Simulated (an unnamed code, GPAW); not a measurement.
## Accuracy in the optics of KS3Br (model structure)

How far do the settings move the optical read-outs of KS3Br (model structure)? The cell was made here by substitution or stacking, whether or not such a phase is known. It was built so: All I replaced by Br and O replaced by S in the R3m structure of KIO3. The cell is first relaxed with the unnamed code.

Main program and level: GPAW 26.7.0; DFT, RPBE, plane-wave PAW (GPAW data sets), scalar-relativistic, RPA, optical limit.

## Step 1: The starting structure

The structure is trigonal, space group R3m (No. 160). Conventional cell: a = 7.375 Å, b = 7.375 Å, c = 9.218 Å, α = 90.00°, β = 90.00°, γ = 120.00°. Nearest to Br lie 3 S at 2.08 Å. Nearest to K lie 12 S at 3.51 to 4.04 Å. Nearest to S lie 1 Br at 2.08 Å and 4 K at 3.51 to 4.04 Å. All I replaced by Br and O replaced by S in the R3m structure of KIO3. Farther neighbours and most contacts between anions are not listed.

## Step 2: Relaxation

The structure was built or cut out here, so it is relaxed before any spectrum is computed.

This step: DFT, RPBE, plane-wave PAW, default files, scalar-relativistic, relaxation (unnamed code).

input.yaml

```yaml
crystal:
  lattice:
    - [3.6875340021, 2.1289987488, 3.07282867]
    - [-3.6875340021, 2.1289987488, 3.07282867]
    - [0.0, -4.2579974975, 3.07282867]
  atoms:
    - { symbol: Br, position: [0.5, 0.5, 0.5] }
    - { symbol: K, position: [0.0093, 0.0093, 0.0093] }
    - { symbol: S, position: [0.1072, 0.5442, 0.5442] }
    - { symbol: S, position: [0.5442, 0.5442, 0.1072] }
    - { symbol: S, position: [0.5442, 0.1072, 0.5442] }
kpoints:
  mp_grid: { grid: [4, 4, 4] }
scf:
  occupations: { method: fermi_dirac, width: 0.05 }
hamiltonian:
  xc: rpbe
output:
  forces: true
  stress: true
relax:
  f_tol: 0.02
  max_steps: 50
  cell: {}
```

On the command line:

```
$ dft run input.yaml --threads 1 --pin off --max-ram 4096MiB --backend cpu --events-out ev --progress --plain --runs-dir out
```

Numbers of over 12 decimals in the logs are rounded to 6 here.

Output:

```text
Engine: dft, aarch64-unknown-linux-gnu
Pseudopotentials: kind: paw
Pseudopotential: Br, paw, valence charge 7, recommended cutoff 420 eV (normal), Br.paw
Pseudopotential: K, paw, valence charge 9, recommended cutoff 420 eV (normal), K.paw
Pseudopotential: S, paw, valence charge 6, recommended cutoff 420 eV (normal), S.paw
Functional definition: RPBE
  parameter kappa = 0.804
[...]
cell:  # Å, volume = 200.2219 Å³
    - [3.997409, 2.307905, 3.617126]
    - [-3.997409, 2.307905, 3.617126]
    - [-4.029409173529758e-17, -4.615811, 3.617126]
  atoms:
    - { symbol: Br, position: [0.350209, 0.350209, 0.350209] }
    - { symbol: K, position: [0.057552, 0.057552, 0.057552] }
    - { symbol: S, position: [-0.057441, 0.677290, 0.677290] }
    - { symbol: S, position: [0.677290, 0.677290, -0.057441] }
    - { symbol: S, position: [0.677290, -0.057441, 0.677290] }
[key lines of the parts left out:]
SCF converged after 5 iterations
Free energy (F): -7049.872294 eV
Fermi energy:    1.409285 eV
P = ⅓ Tr σ = 0.0077 GPa (0.077 kbar)
```

Elapsed: 2 min, on 1 thread of Arm Neoverse V1, shared host; peak memory 0.37 GiB.

The steps of the relaxation (22 of 30):

| step | energy less that of the first step (eV) | largest force component (eV/Å) | pressure (GPa) | volume (Å³) |
| --- | --- | --- | --- | --- |
| 1 | 0.0000 | 2.2282 | 6.74 | 144.74 |
| 2 | -0.6826 | 0.3707 | 1.50 | 154.38 |
| 4 | -0.8845 | 0.0503 | 0.12 | 164.72 |
| 5 | -0.9468 | 0.2463 | 0.21 | 163.44 |
| 7 | -1.0092 | 0.1139 | 0.38 | 165.49 |
| 8 | -1.0130 | 0.0889 | 0.15 | 166.79 |
| 9 | -1.0192 | 0.0857 | -0.09 | 166.73 |
| 11 | -1.0446 | 0.1869 | 0.30 | 159.70 |
| 12 | -1.2652 | 1.4620 | 2.05 | 153.84 |
| 13 | -2.3156 | 1.7559 | 2.19 | 156.31 |
| 15 | -3.1153 | 0.7050 | 0.67 | 176.19 |
| 16 | -3.3552 | 0.2603 | 0.56 | 187.73 |
| 18 | -3.5919 | 0.2120 | -0.19 | 191.57 |
| 19 | -3.6946 | 0.2084 | -0.09 | 191.78 |
| 20 | -3.7908 | 0.1489 | -0.21 | 190.19 |
| 22 | -3.7125 | 1.6899 | 1.50 | 197.37 |
| 23 | -3.8135 | 0.1034 | -0.05 | 191.23 |
| 24 | -3.8292 | 0.1322 | 0.28 | 193.62 |
| 26 | -3.8394 | 0.0038 | -0.01 | 195.79 |
| 27* | -3.8505 | 0.0092 | 0.09 | 195.79 |
| 29 | -3.8522 | 0.0055 | 0.01 | 200.22 |
| 30* | -3.8523 | 0.0055 | 0.01 | 200.22 |

Relaxation steps marked * repeat the geometry before them on a plane-wave basis chosen anew for their cell, so energy and pressure can jump there. Other such steps can lie between the rows shown. Relaxation steps 21, 22 were tried and not accepted.

The run keeps the 6 symmetry operations that it works with, so distortions that break them were not tested.

| cell as run | before | after | change |
| --- | --- | --- | --- |
| a (Å) | 5.251 | 5.864 | +11.7 % |
| b (Å) | 5.251 | 5.864 | +11.7 % |
| c (Å) | 5.251 | 5.864 | +11.7 % |
| α (°) | 89.22 | 85.95 | -3.7 % |
| β (°) | 89.22 | 85.95 | -3.7 % |
| γ (°) | 89.22 | 85.95 | -3.7 % |
| volume (Å³/atom) | 28.95 | 40.04 | +38.3 % |

The atoms that moved most (Å, as changes of fractional coordinates times the final cell):

| atom | dx | dy | dz | length |
| --- | --- | --- | --- | --- |
| Br1 | 0.000 | 0.000 | -1.625 | 1.625 |
| S4 | 0.000 | 1.374 | 0.367 | 1.423 |
| S3 | -1.190 | -0.687 | 0.367 | 1.423 |
| S5 | 1.190 | -0.687 | 0.367 | 1.423 |
| K2 | 0.000 | 0.000 | 0.524 | 0.524 |

The relaxed structure:

```xyz
5
Lattice="3.9974 2.3079 3.6171 -3.9974 2.3079 3.6171 0.0000 -4.6158 3.6171" Properties=species:S:1:pos:R:3 pbc="T T T"
Br    0.0000    0.0000    3.8003
K     0.0000    0.0000    0.6245
S    -2.9370   -1.6957    4.6919
S     0.0000    3.3914    4.6919
S     2.9370   -1.6957    4.6919
```

The relaxation ends with a largest force component of 0.0055 eV/Å and a pressure of 0.01 GPa.

## Step 3: Ground state

First the ground state: is it a metal or has it a gap?

This step: DFT, RPBE, plane-wave PAW (GPAW data sets), scalar-relativistic, ground state (GPAW 26.7.0).

gs.py

```python
from ase import Atoms
from ase.dft.bandgap import bandgap
from gpaw import GPAW, PW, FermiDirac

atoms = Atoms(['Br', 'K', 'S', 'S', 'S'],
              cell=[[3.997409325574, 2.307905350198, 3.617125950989],
                    [-3.997409325574, 2.307905350198, 3.617125950989],
                    [0.000000000000, -4.615810700346, 3.617125951021]],
              scaled_positions=[[0.350209212500, 0.350209212500, 0.350209212500],
                                [0.057551866900, 0.057551866900, 0.057551866900],
                                [0.942558582600, 0.677290169000, 0.677290169000],
                                [0.677290169000, 0.677290169000, 0.942558582600],
                                [0.677290169000, 0.942558582600, 0.677290169000]],
              pbc=[True, True, True])
atoms.calc = GPAW(mode=PW(450), xc='RPBE', kpts={'size': (4, 4, 4), 'gamma': True},
                  occupations=FermiDirac(0.05), maxiter=150, txt='gs.txt')
print('energy (eV)', atoms.get_potential_energy())
print('Fermi level (eV)', atoms.calc.get_fermi_level())
print('valence electrons', atoms.calc.get_number_of_electrons())
print('gap (eV)', bandgap(atoms.calc, output=None)[0])
print('direct gap (eV)', bandgap(atoms.calc, direct=True, output=None)[0])
atoms.calc.write('gs.gpw')
```

On the command line:

```
$ OMP_NUM_THREADS=1 python gs.py
```

Output:

```text
__  _  _
 | _ |_)|_||  |
 |__||  | ||/\| - 26.7.0

Versions:
  Python: 3.12.14
  ASE:    3.29.0
  Numpy:  2.5.5
  Scipy:  1.18.1
  Libxc:  7.0.0

Input parameters:
  mode=PW(ecut=450.000000),
  kpts=MonkhorstPack(size=(4, 4, 4), gamma=True),
  maxiter=150,
  occupations=Occupations(name='fermi-dirac', width=0.05, fixmagmom=False),
  xc=XC(name='RPBE')

Diagonalizing LCAO Hamiltonian
Converting LCAO to pw mode

[...]
|         19 |         2.885 |     0.000 |
|         20 |         4.154 |     0.000 |

Gap: 1.648 eV
Transition (v -> c):
  (s=0, k=12, n=16, [0.50, 0.50, 0.50]) -> (s=0, k=0, n=17, [0.00, 0.00, 0.00])
Direct/indirect transitions are different
Direct gap: 1.817 eV
Transition at: (s=0, k=6, n=16, [0.50, 0.00, 0.00])

--- standard output ---
energy (eV) -15.569910
Fermi level (eV) 0.752709
valence electrons 34.0
gap (eV) 1.648052
direct gap (eV) 1.816994
[key lines of the parts left out:]
Converged in 10 steps
Free energy:     -15.569910
dipole moment: (-0.000000, -0.000000, -0.741776)  # |e|*Ang
```

This step gave:

| Item | Value |
| --- | --- |
| energy | -15.57 eV |
| Fermi energy | 0.7527 eV |
| gap on the k-mesh | 1.648 eV |
| direct gap on the mesh | 1.817 eV |
| electrons | 34 |

There is a gap, 1.65 eV on this mesh (points off the mesh can give less), so no carriers' term is needed.

## Step 4: Bands for the response

The response needs many more empty bands than the density does.

This step: DFT, RPBE, plane-wave PAW (GPAW data sets), scalar-relativistic, bands at fixed density (GPAW 26.7.0).

nscf.py

```python
from ase.dft.bandgap import bandgap
from gpaw import GPAW, FermiDirac

calc = GPAW('gs.gpw').fixed_density(kpts={'size': (6, 6, 6), 'gamma': True}, nbands=86, convergence={'bands': 80},
                                    occupations=FermiDirac(0.001), txt='nscf.txt')
print('gap (eV)', bandgap(calc, output=None)[0])
print('direct gap (eV)', bandgap(calc, direct=True, output=None)[0])
print('top band over the Fermi level (eV)', min(calc.get_eigenvalues(kpt=k)[79] for k in range(len(calc.get_ibz_k_points()))) - calc.get_fermi_level())
calc.write('full.gpw', mode='all')
```

On the command line:

```
$ OMP_NUM_THREADS=1 python nscf.py
```

Output:

```text
Diagonalizing LCAO Hamiltonian
Converting LCAO to pw mode
convergence criteria:
- Maximum integral of absolute [eigenst]ate change: 4e-08 eV^2 / valence electron
maximum number of iterations: 150

SCF iterations
|iter     |      energy | eigst |  dens |
|iter:   1||             | +3.69 |       |
|iter:   2||             | +2.47 |       |
|iter:   3||             | +1.52 |       |
[...]
|iter:  17||             | -6.85 |       |
|iter:  18||             | -7.22 |       |
|iter:  19||             | -7.43c|       |
SCF steps: 19
  __  _  _
 | _ |_)|_||  |
 |__||  | ||/\| - 26.7.0

Versions:
  Python: 3.12.14
  ASE:    3.29.0
  Numpy:  2.5.5
  Scipy:  1.18.1
  Libxc:  7.0.0

Input parameters:
  mode=PW(ecut=450.000000),
  convergence={'bands': 80},
  gpts=array([30, 30, 30]),
  kpts=MonkhorstPack(size=(6, 6, 6), gamma=True),
  maxiter=150,
  nbands=86,
  occupations=Occupations(name='fermi-dirac', width=0.001, fixmagmom=False),
  parallel={},
  xc=XC(name='RPBE')

--- standard output ---
gap (eV) 1.648034
direct gap (eV) 1.816994
top band over the Fermi level (eV) 23.064626
```

## Step 5: Dielectric function, RPA

Transitions between filled and empty bands, summed over the zone, give the optical response, so mesh, band count and broadening shape it.

The induced potential is part of this response.

This step: DFT, RPBE, plane-wave PAW (GPAW data sets), scalar-relativistic, RPA, optical limit (GPAW 26.7.0).

df.py

```python
from gpaw.response.df import DielectricFunction

df = DielectricFunction('full.gpw', frequencies={'type': 'nonlinear', 'domega0': 0.03, 'omega2': 8},
                        ecut=50,
                        eta=0.2,
                        nbands=80,
                        txt='df.txt')
for direction in ['x', 'z']:
    df.get_dielectric_function(xc='RPA', direction=direction, filename=f'df_{direction}.csv')
```

On the command line:

```
$ OMP_NUM_THREADS=1 python df.py
```

Output:

```text
Using integrator: PointIntegrator
NonLinearFrequencyDescriptor(from 0.000 to 54.791 eV, 477 points)
Nonperiodic BCs:  [False False False]
Using integrator: PointIntegrator
NonLinearFrequencyDescriptor(from 0.000 to 54.791 eV, 477 points)
Nonperiodic BCs:  [False False False]

Calculating chi0 body with:
    Ground state adapter containing:
    Number of spins: 1
    Number of kpoints: 216
    Number of irreducible kpoints: 32
    Number of completely occupied states: 17
    Number of partially occupied states: 17

    Linear response parametrization:
    q_c: [0.0, 0.0, 0.0]
[...]
Calculating chi0 optical extensions with:
    Ground state adapter containing:
    Number of spins: 1
    Number of kpoints: 216
    Number of irreducible kpoints: 32
    Number of completely occupied states: 17
    Number of partially occupied states: 17

    Linear response parametrization:
    Number of frequency points: 477
    Planewave cutoff: 50.0
    Number of bands: 80
    Number of planewaves: 167
    Broadening (eta): 0.2
Integrating chi0 head and wings.

Symmetries of q_c:
    Direct symmetries (Uq -> q): 6
    Indirect symmetries (TUq -> q): 6
In total 12 allowed symmetries.

32 groups of equivalent kpoints. 85.185185% reduction.

Integral kind: spectral function wings
```

Read-outs, printed or worked out from the files:

| Property | Result |
| --- | --- |
| electronic dielectric constant ε∞, mean over x, y and z (by symmetry where fewer were run) | 2.912 |
| main peak of Im epsilon, first axis | 2.993 eV |

The Im ε has structure finer than the step of the table below, so its rows give means over 1 eV, whole bins alone (the curve runs from 0 to 19.9 eV). Peaks (eV: height): E ∥ x 3.0: 4.03, 7.4: 1.81, 11.0: 1.86; E ∥ z 3.2: 0.814, 7.6: 1.61, 10.4: 1.28, 16.3: 1.02.

Values under the direct gap are tails of Lorentzian lines. Im ε against photon energy; means over each step:

| photon energy (eV) | E ∥ x | E ∥ z |
| --- | --- | --- |
| 1 | 0.110 | 0.0180 |
| 2 | 0.852 | 0.109 |
| 3 | 3.33 | 0.624 |
| 4 | 0.875 | 0.307 |
| 5 | 0.306 | 0.213 |
| 6 | 0.585 | 0.587 |
| 7 | 1.49 | 1.27 |
| 8 | 1.19 | 1.44 |
| 9 | 1.64 | 1.26 |
| 10 | 1.48 | 1.17 |
| 11 | 1.71 | 1.04 |
| 12 | 1.40 | 0.963 |
| 13 | 1.47 | 0.757 |
| 14 | 1.22 | 0.868 |
| 15 | 0.855 | 0.921 |
| 16 | 0.638 | 0.996 |
| 17 | 0.567 | 0.894 |
| 18 | 0.579 | 0.844 |
| 19 | 0.489 | 0.684 |

## Step 6: Bootstrap kernel with scissors of 1.5 eV

A long-range kernel whose strength is iterated with ε.

This step: DFT, RPBE, plane-wave PAW (GPAW data sets), scalar-relativistic, linear-response TDDFT with the bootstrap kernel, optical limit (GPAW 26.7.0).

df.py

```python
from gpaw.response.df import DielectricFunction

df = DielectricFunction('full.gpw', frequencies={'type': 'nonlinear', 'domega0': 0.03, 'omega2': 8},
                        ecut=50,
                        eta=0.2,
                        nbands=80,
                        eshift=1.5,
                        txt='df.txt')
for direction in ['x']:
    df.get_dielectric_function(xc='Bootstrap', direction=direction, filename=f'df_{direction}.csv')
```

On the command line:

```
$ OMP_NUM_THREADS=1 python df.py
```

Output:

```text
Using integrator: PointIntegrator
NonLinearFrequencyDescriptor(from 0.000 to 54.791 eV, 477 points)
Nonperiodic BCs:  [False False False]
Using integrator: PointIntegrator
NonLinearFrequencyDescriptor(from 0.000 to 54.791 eV, 477 points)
Nonperiodic BCs:  [False False False]

Calculating chi0 body with:
    Ground state adapter containing:
    Number of spins: 1
    Number of kpoints: 216
    Number of irreducible kpoints: 32
    Number of completely occupied states: 17
    Number of partially occupied states: 17

    Linear response parametrization:
    q_c: [0.0, 0.0, 0.0]
[...]
Calculating chi0 optical extensions with:
    Ground state adapter containing:
    Number of spins: 1
    Number of kpoints: 216
    Number of irreducible kpoints: 32
    Number of completely occupied states: 17
    Number of partially occupied states: 17

    Linear response parametrization:
    Number of frequency points: 477
    Planewave cutoff: 50.0
    Number of bands: 80
    Number of planewaves: 167
    Broadening (eta): 0.2
Integrating chi0 head and wings.

Symmetries of q_c:
    Direct symmetries (Uq -> q): 6
    Indirect symmetries (TUq -> q): 6
In total 12 allowed symmetries.

32 groups of equivalent kpoints. 85.185185% reduction.

Integral kind: spectral function wings
```

This step gave:

| Item | Value |
| --- | --- |
| electronic dielectric constant ε∞ along x | 3.278 |
| main peak of Im epsilon, first axis | 4.218 eV |

The Im ε has structure finer than the step of the table below, so its rows give means over 1 eV, whole bins alone (the curve runs from 0 to 19.9 eV). Peaks (eV: height): base run 3.0: 4.03, 7.4: 1.81, 11.0: 1.86; bootstrap kernel with scissors of 1.5 eV 4.2: 6.61, 8.8: 2.38, 10.3: 2.37.

The runs together. Im ε against photon energy; means over each step:

| photon energy (eV) | base run | bootstrap kernel with scissors of 1.5 eV |
| --- | --- | --- |
| 1 | 0.110 | 0.0375 |
| 2 | 0.852 | 0.119 |
| 3 | 3.33 | 0.890 |
| 4 | 0.875 | 4.20 |
| 5 | 0.306 | 2.21 |
| 6 | 0.585 | 0.336 |
| 7 | 1.49 | 0.592 |
| 8 | 1.19 | 1.61 |
| 9 | 1.64 | 1.90 |
| 10 | 1.48 | 1.83 |
| 11 | 1.71 | 1.90 |
| 12 | 1.40 | 1.79 |
| 13 | 1.47 | 1.63 |
| 14 | 1.22 | 1.42 |
| 15 | 0.855 | 1.29 |
| 16 | 0.638 | 0.899 |
| 17 | 0.567 | 0.624 |
| 18 | 0.579 | 0.553 |
| 19 | 0.489 | 0.545 |

ε∞ along x goes from 3.27 to 3.28 and the main peak goes from 2.99 to 4.22 eV. Kernel and scissors change together here, so their effects are mixed.

## Step 7: ALDA kernel

ALDA on top of RPA lets exchange and correlation respond too.

This step: DFT, RPBE, plane-wave PAW (GPAW data sets), scalar-relativistic, linear-response TDDFT with the ALDA kernel, optical limit (GPAW 26.7.0).

df.py

```python
from gpaw.response.df import DielectricFunction

df = DielectricFunction('full.gpw', frequencies={'type': 'nonlinear', 'domega0': 0.03, 'omega2': 8},
                        ecut=50,
                        eta=0.2,
                        nbands=80,
                        txt='df.txt')
for direction in ['x']:
    df.get_dielectric_function(xc='ALDA', direction=direction, filename=f'df_{direction}.csv')
```

On the command line:

```
$ OMP_NUM_THREADS=1 python df.py
```

Output:

```text
Using integrator: PointIntegrator
NonLinearFrequencyDescriptor(from 0.000 to 54.791 eV, 477 points)
Nonperiodic BCs:  [False False False]
Using integrator: PointIntegrator
NonLinearFrequencyDescriptor(from 0.000 to 54.791 eV, 477 points)
Nonperiodic BCs:  [False False False]

Calculating chi0 body with:
    Ground state adapter containing:
    Number of spins: 1
    Number of kpoints: 216
    Number of irreducible kpoints: 32
    Number of completely occupied states: 17
    Number of partially occupied states: 17

    Linear response parametrization:
    q_c: [0.0, 0.0, 0.0]
[...]
Calculating chi0 optical extensions with:
    Ground state adapter containing:
    Number of spins: 1
    Number of kpoints: 216
    Number of irreducible kpoints: 32
    Number of completely occupied states: 17
    Number of partially occupied states: 17

    Linear response parametrization:
    Number of frequency points: 477
    Planewave cutoff: 50.0
    Number of bands: 80
    Number of planewaves: 167
    Broadening (eta): 0.2
Integrating chi0 head and wings.

Symmetries of q_c:
    Direct symmetries (Uq -> q): 6
    Indirect symmetries (TUq -> q): 6
In total 12 allowed symmetries.

32 groups of equivalent kpoints. 85.185185% reduction.

Integral kind: spectral function wings
```

Read-outs, printed or worked out from the files:

```
electronic dielectric constant ε∞ along x : 3.482
main peak of Im epsilon, first axis       : 3.080 eV
```

The runs together. Table of Im ε by photon energy; read off at these points:

| photon energy (eV) | base run | ALDA kernel |
| --- | --- | --- |
| 0.00 | 0 | 0 |
| 0.50 | 0.0361 | 0.0396 |
| 1.00 | 0.0932 | 0.102 |
| 1.50 | 0.269 | 0.295 |
| 2.00 | 0.897 | 0.968 |
| 2.50 | 1.54 | 1.88 |
| 3.00 | 4.03 | 4.25 |
| 3.10 | 3.95 | 4.30 |
| 3.50 | 2.82 | 2.56 |
| 4.00 | 0.552 | 0.519 |
| 4.50 | 0.252 | 0.274 |
| 5.00 | 0.277 | 0.361 |
| 5.50 | 0.452 | 0.627 |
| 6.00 | 0.482 | 0.799 |
| 6.50 | 0.999 | 1.42 |
| 7.00 | 1.49 | 2.06 |
| 7.38 | 1.81 | 1.62 |
| 7.50 | 1.64 | 1.43 |
| 8.00 | 1.12 | 1.29 |
| 8.50 | 1.20 | 1.65 |
| 8.89 | 1.78 | 1.77 |
| 9.00 | 1.73 | 1.73 |
| 9.50 | 1.68 | 1.79 |
| 10.00 | 1.43 | 1.60 |
| 10.50 | 1.46 | 1.83 |
| 10.88 | 1.81 | 2.23 |
| 11.00 | 1.86 | 2.17 |
| 11.50 | 1.56 | 1.60 |
| 12.00 | 1.36 | 1.42 |
| 12.50 | 1.34 | 1.50 |
| 13.00 | 1.54 | 1.75 |
| 13.50 | 1.41 | 1.58 |
| 14.00 | 1.24 | 1.21 |
| 14.50 | 1.04 | 0.927 |
| 15.00 | 0.859 | 0.753 |
| 15.50 | 0.677 | 0.645 |
| 16.00 | 0.639 | 0.643 |
| 16.50 | 0.598 | 0.597 |
| 17.00 | 0.551 | 0.558 |
| 17.50 | 0.582 | 0.573 |
| 18.00 | 0.582 | 0.532 |
| 18.50 | 0.569 | 0.481 |
| 19.00 | 0.482 | 0.414 |
| 19.50 | 0.417 | 0.390 |

ε∞ along x goes from 3.27 to 3.48 and the main peak goes from 2.99 to 3.08 eV.

(Part 1 of 2 ends here.)

[Machine, clock and banner lines and Python warnings are left out of the logs.]

[Logs are printed without paths, hosts, clocks, repeated set-up lines and the standing remarks that a program may print on its own settings, such as how far it seeks lower states.]

[Hosts, paths, dates, database ids (printed as entryN), source tags and the programs' standing remarks are cut or masked in the printed files.]
